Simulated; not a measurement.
# CrClO: parallel and opposed starts, part 2 of 2

Wanted: the moments of CrClO and the energy of each order that was tried.

Plane-wave spin-polarised DFT; first run at PBEsol with U = 2.1 eV on Cr d; each input names its own settings.

So far, largest site moment (μB): step 2 (order 1, typed as ferro ++) 2.46; step 3 (order 2, typed as antiferro +−) 2.42; step 4 (run 3 (antiferro q=(1/2,1/2,0) +−+−)) 2.40.

## (5) Order 4, typed as antiferro q=(0,1/2,0) +−+−

Level of this step: PBEsol with U = 2.1 eV on Cr d; plane-wave spin-polarised DFT, collinear, default PAW files, self-consistent single point.

A self-consistent run from these starting moments shows which magnetic state they lead to.

The shells start from the occupation matrices of the lowest run so far, in the hope that the orders share one orbital state.

This order needs a doubled cell of 12 atoms.

This run holds the same structure in another cell (a 6.380 → 3.190 Å, b 5.013 → 7.733 Å, γ 50.5 → 90.0°).

File input.yaml:

```yaml
crystal:
  lattice:
    - [3.19007562, 0.0, 0.0]
    - [0.0, 7.73312108, 0.0]
    - [0.0, 0.0, 7.95246044]
  atoms:
    - { symbol: Cr, position: [0.0, 0.0, 0.10604032], spin: 3.0 }
    - { symbol: Cr, position: [0.0, 0.5, 0.10604032], spin: -3.0 }
    - { symbol: Cr, position: [0.5, 0.25, 0.89395968], spin: 3.0 }
    - { symbol: Cr, position: [0.5, 0.75, 0.89395968], spin: -3.0 }
    - { symbol: Cl, position: [0.0, 0.25, 0.68142194] }
    - { symbol: Cl, position: [0.0, 0.75, 0.68142194] }
    - { symbol: Cl, position: [0.5, 0.0, 0.31857806] }
    - { symbol: Cl, position: [0.5, 0.5, 0.31857806] }
    - { symbol: O, position: [0.5, 0.0, 0.9478179] }
    - { symbol: O, position: [0.5, 0.5, 0.9478179] }
    - { symbol: O, position: [0.0, 0.25, 0.0521821] }
    - { symbol: O, position: [0.0, 0.75, 0.0521821] }
magnetization:
  spin_polarized: true
kpoints:
  mp_grid: { grid: [10, 4, 4] }
hamiltonian:
  xc: pbesol
  hubbard:
    occupation_matrices:
      a0_more:
        matrix:
          - [0.8574, 0.0, 0.0, -0.2529, 0.0]
          - [0.0, 0.3838, 0.0, 0.0, 0.0]
          - [0.0, 0.0, 0.9764, 0.0, 0.0]
          - [-0.2529, 0.0, 0.0, 0.4876, 0.0]
          - [0.0, 0.0, 0.0, 0.0, 0.9854]
      a0_less:
        matrix:
          - [0.1131, 0.0, 0.0, 0.0545, 0.0]
          - [0.0, 0.2453, 0.0, 0.0, 0.0]
          - [0.0, 0.0, 0.0934, 0.0, 0.0]
          - [0.0545, 0.0, 0.0, 0.2026, 0.0]
          - [0.0, 0.0, 0.0, 0.0, 0.0891]
      a1_more:
        matrix:
          - [0.8574, 0.0, 0.0, -0.2529, 0.0]
          - [0.0, 0.3838, 0.0, 0.0, 0.0]
          - [0.0, 0.0, 0.9764, 0.0, 0.0]
          - [-0.2529, 0.0, 0.0, 0.4876, 0.0]
          - [0.0, 0.0, 0.0, 0.0, 0.9854]
      a1_less:
        matrix:
          - [0.1131, 0.0, 0.0, 0.0545, 0.0]
          - [0.0, 0.2453, 0.0, 0.0, 0.0]
          - [0.0, 0.0, 0.0934, 0.0, 0.0]
          - [0.0545, 0.0, 0.0, 0.2026, 0.0]
          - [0.0, 0.0, 0.0, 0.0, 0.0891]
    sites:
      - { site: 0, l: d, u_eff: 2.1, starting_ns: [{ spin: up, occupation_matrix: a0_more }, { spin: down, occupation_matrix: a0_less }] }
      - { site: 1, l: d, u_eff: 2.1, starting_ns: [{ spin: up, occupation_matrix: a0_less }, { spin: down, occupation_matrix: a0_more }] }
      - { site: 2, l: d, u_eff: 2.1, starting_ns: [{ spin: up, occupation_matrix: a1_more }, { spin: down, occupation_matrix: a1_less }] }
      - { site: 3, l: d, u_eff: 2.1, starting_ns: [{ spin: up, occupation_matrix: a1_less }, { spin: down, occupation_matrix: a1_more }] }
    projectors: ortho-atomic
scf:
  occupations: { method: fermi_dirac, width: 0.1 }
  lower_state_search: "off"
checkpoint:
  write: ground.run
  compress: false
  write_wavefunctions: false
  write_every: 100000
```

Launch:

```sh
> dft run input.yaml --threads 4 --pin off --max-ram 8192MiB --backend cpu --events-out ev --progress --plain --runs-dir out
```

Numbers of over 12 decimals in the logs are rounded to 6 here.

What it wrote:

```text
[...]
Crystal: 12 atoms, lattice volume = 196.181 Å³
Basis set: ecut = 420 eV, 3849 PW (Γ)
Bands: 72, of which v1, the nominal top of the filled ones, is band 54 counted from 1 (53 counted from 0)
Symmetry: 4 space group operations
[...]
k-points: 60 of 160
[...]
Starting moments: Σ|m| = 12 μB on 4 of 12 sites
[...]
Free energy (F): -19886.880833 eV
[...]
Internal energy: -19886.880747 eV  (E = F + TS)
E sigma→0 (E₀):  -19886.880790 eV
Entropy (-TS):   -0.000086 eV (-0.007 meV/atom)
Fermi energy:    6.829544 eV
[...]
--- Specified on-site occupations, and those of the state reported ---
  electrons in the specified blocks: 17.7364 specified, 17.7320 found
[...]
Occupation matrices written to <dir>
[key lines of the parts left out:]
SCF converged after 13 iterations
Magnetization: 0.0000 μB (54.0000 up, 54.0000 down)
```

Elapsed: 13 s, on 4 threads of Intel Xeon Platinum 8488C (Sapphire Rapids), shared host; peak memory 1.6 GiB.

The run ends antiferromagnetic, with moments up to 2.41 μB, 12.2 meV an atom above the first run in free energy.

## (6) Order 5, typed as antiferro q=(1/2,0,0) +−+−

A self-consistent run from these starting moments shows which magnetic state they lead to.

To compare like with like, the orbital state of the lowest run so far is carried over.

The cell is doubled to 12 atoms to hold this order.

This run holds the same structure in another cell (a 3.190 → 6.380 Å, b 7.733 → 3.867 Å).

input.yaml, the sections that differ from step 5:

```yaml
crystal:
  lattice:
    - [6.38015124, 0.0, 0.0]
    - [0.0, 3.86656054, 0.0]
    - [0.0, 0.0, 7.95246044]
  atoms:
    - { symbol: Cr, position: [0.0, 0.0, 0.10604032], spin: 3.0 }
    - { symbol: Cr, position: [0.5, 0.0, 0.10604032], spin: -3.0 }
    - { symbol: Cr, position: [0.25, 0.5, 0.89395968], spin: 3.0 }
    - { symbol: Cr, position: [0.75, 0.5, 0.89395968], spin: -3.0 }
    - { symbol: Cl, position: [0.0, 0.5, 0.68142194] }
    - { symbol: Cl, position: [0.5, 0.5, 0.68142194] }
    - { symbol: Cl, position: [0.25, 0.0, 0.31857806] }
    - { symbol: Cl, position: [0.75, 0.0, 0.31857806] }
    - { symbol: O, position: [0.25, 0.0, 0.9478179] }
    - { symbol: O, position: [0.75, 0.0, 0.9478179] }
    - { symbol: O, position: [0.0, 0.5, 0.0521821] }
    - { symbol: O, position: [0.5, 0.5, 0.0521821] }
kpoints:
  mp_grid: { grid: [5, 8, 4] }
# magnetization, hamiltonian, scf, checkpoint: as in step 5
```

What it wrote:

```text
[...]
Crystal: 12 atoms, lattice volume = 196.181 Å³
Basis set: ecut = 420 eV, 3859 PW (Γ)
Bands: 72, of which v1, the nominal top of the filled ones, is band 54 counted from 1 (53 counted from 0)
Symmetry: 4 space group operations
[...]
k-points: 55 of 160
[...]
Starting moments: Σ|m| = 12 μB on 4 of 12 sites
[...]
Free energy (F): -19886.978494 eV
[...]
Internal energy: -19886.978432 eV  (E = F + TS)
E sigma→0 (E₀):  -19886.978463 eV
Entropy (-TS):   -0.000061 eV (-0.005 meV/atom)
Fermi energy:    6.762744 eV
[...]
--- Specified on-site occupations, and those of the state reported ---
  electrons in the specified blocks: 17.7364 specified, 17.7456 found
[...]
Occupation matrices written to <dir>
[key lines of the parts left out:]
SCF converged after 16 iterations
Magnetization: -0.0000 μB (54.0000 up, 54.0000 down)
```

The job ended after 33 s (4 threads; peak memory 1.6 GiB; 2.1 min of CPU time).

The run ends antiferromagnetic, with moments up to 2.43 μB, 4.05 meV an atom above the first run in free energy.

## (7) Ranking

Lowest of the starts tried; no proof of the ground state. Ranking, by row:

| typed order | final state | order kept | energy over the lowest (meV an atom) | energy (meV a magnetic atom) | largest moment (μB) | net moment (μB a cell) | atoms |
| --- | --- | --- | --- | --- | --- | --- | --- |
| ferro ++ | ferromagnetic | yes | 0 | 0 | 2.456 | 6 | 6 |
| antiferro q=(1/2,0,0) +-+- | antiferromagnetic | yes | 4.046 | 12.14 | 2.425 | 0 | 12 |
| antiferro +- | antiferromagnetic | yes | 5.685 | 17.05 | 2.422 | 0 | 6 |
| antiferro q=(0,1/2,0) +-+- | antiferromagnetic | yes | 12.19 | 36.55 | 2.411 | 0 | 12 |
| antiferro q=(1/2,1/2,0) +-+- | antiferromagnetic | yes | 13.22 | 39.65 | 2.396 | 0 | 12 |

## (8) Do the couplings give these energies?

Couplings from a run on the lowest state (constrained moments), the nearest shells, then any above a tenth of the largest J:

| pair | distance (Å) | mean J (meV) | range within the shell (meV) |
| --- | --- | --- | --- |
| Cr–Cr | 3.02 | 2.47 | 0 |
| Cr–Cr | 3.19 | 1.20 | 0 |
| Cr–Cr | 3.87 | 7.30 | 0 |
| Cr–Cr | 5.01 | 0.0152 | 0 |
| Cr–Cr | 5.43 | 0.00439 | 0 |
| Cr–Cr | 6.25 | 0.0149 | 0 |
| Cr–Cr | 6.38 | -0.346 | 0 |
| Cr–Cr | 6.75 | 0.0101 | 0 |

With E = −Σ J e·e over ordered pairs, summed pair by pair out to 11.63 Å, the orders cost (meV a magnetic atom):

| typed order | self-consistent | from the couplings |
| --- | --- | --- |
| ferro ++ | 0.0 | 0.0 |
| antiferro q=(1/2,0,0) +-+- | 12.1 | 15.0 |
| antiferro +- | 17.1 | 20.1 |
| antiferro q=(0,1/2,0) +-+- | 36.6 | 39.3 |
| antiferro q=(1/2,1/2,0) +-+- | 39.7 | 44.1 |

## (9) Results

| Item | Value |
| --- | --- |
| lowest state found | ferromagnetic (typed ferro ++) |
| largest site moment in that state | 2.46 μB |
| net moment a cell in that state | 6 μB |
| next state | antiferromagnetic, 12.1 meV a magnetic atom higher |

Of the runs that finished, the ferromagnetic state from the start «ferro ++» lies lowest, with moments up to 2.46 μB, 12 meV a magnetic atom below the next, an antiferromagnetic state. The moments on Cr change by no more than 3 % between the orders, so they keep their size. The couplings rank the orders as the self-consistent runs do; the largest miss is 4.47 meV, on an order at 39.7 meV.

Caveats: The k meshes of the cells are not all equivalent, which blurs small differences. Only 5 distinct end states were reached, which is no proof of the ground state: further patterns and wavevectors are not in the ranking. The cell is a computed entry of a database, at its computed volume; whether it is the phase that this substance takes at low temperature was not checked, so the results belong to this structure alone.

[Logs and program files are shortened in this print: banners, set-up blocks, solver, clock and traceback lines can be left out without a mark of their own.]

[Logs are printed without paths, hosts, clocks, repeated set-up lines and the standing remarks that a program may print on its own settings, such as how far it seeks lower states.]

[Hosts, paths, dates, database ids (printed as entryN), source tags and the programs' standing remarks are cut or masked in the printed files.]

[Where a cell is said to come from a database of computed structures, the database is the Materials Project.]
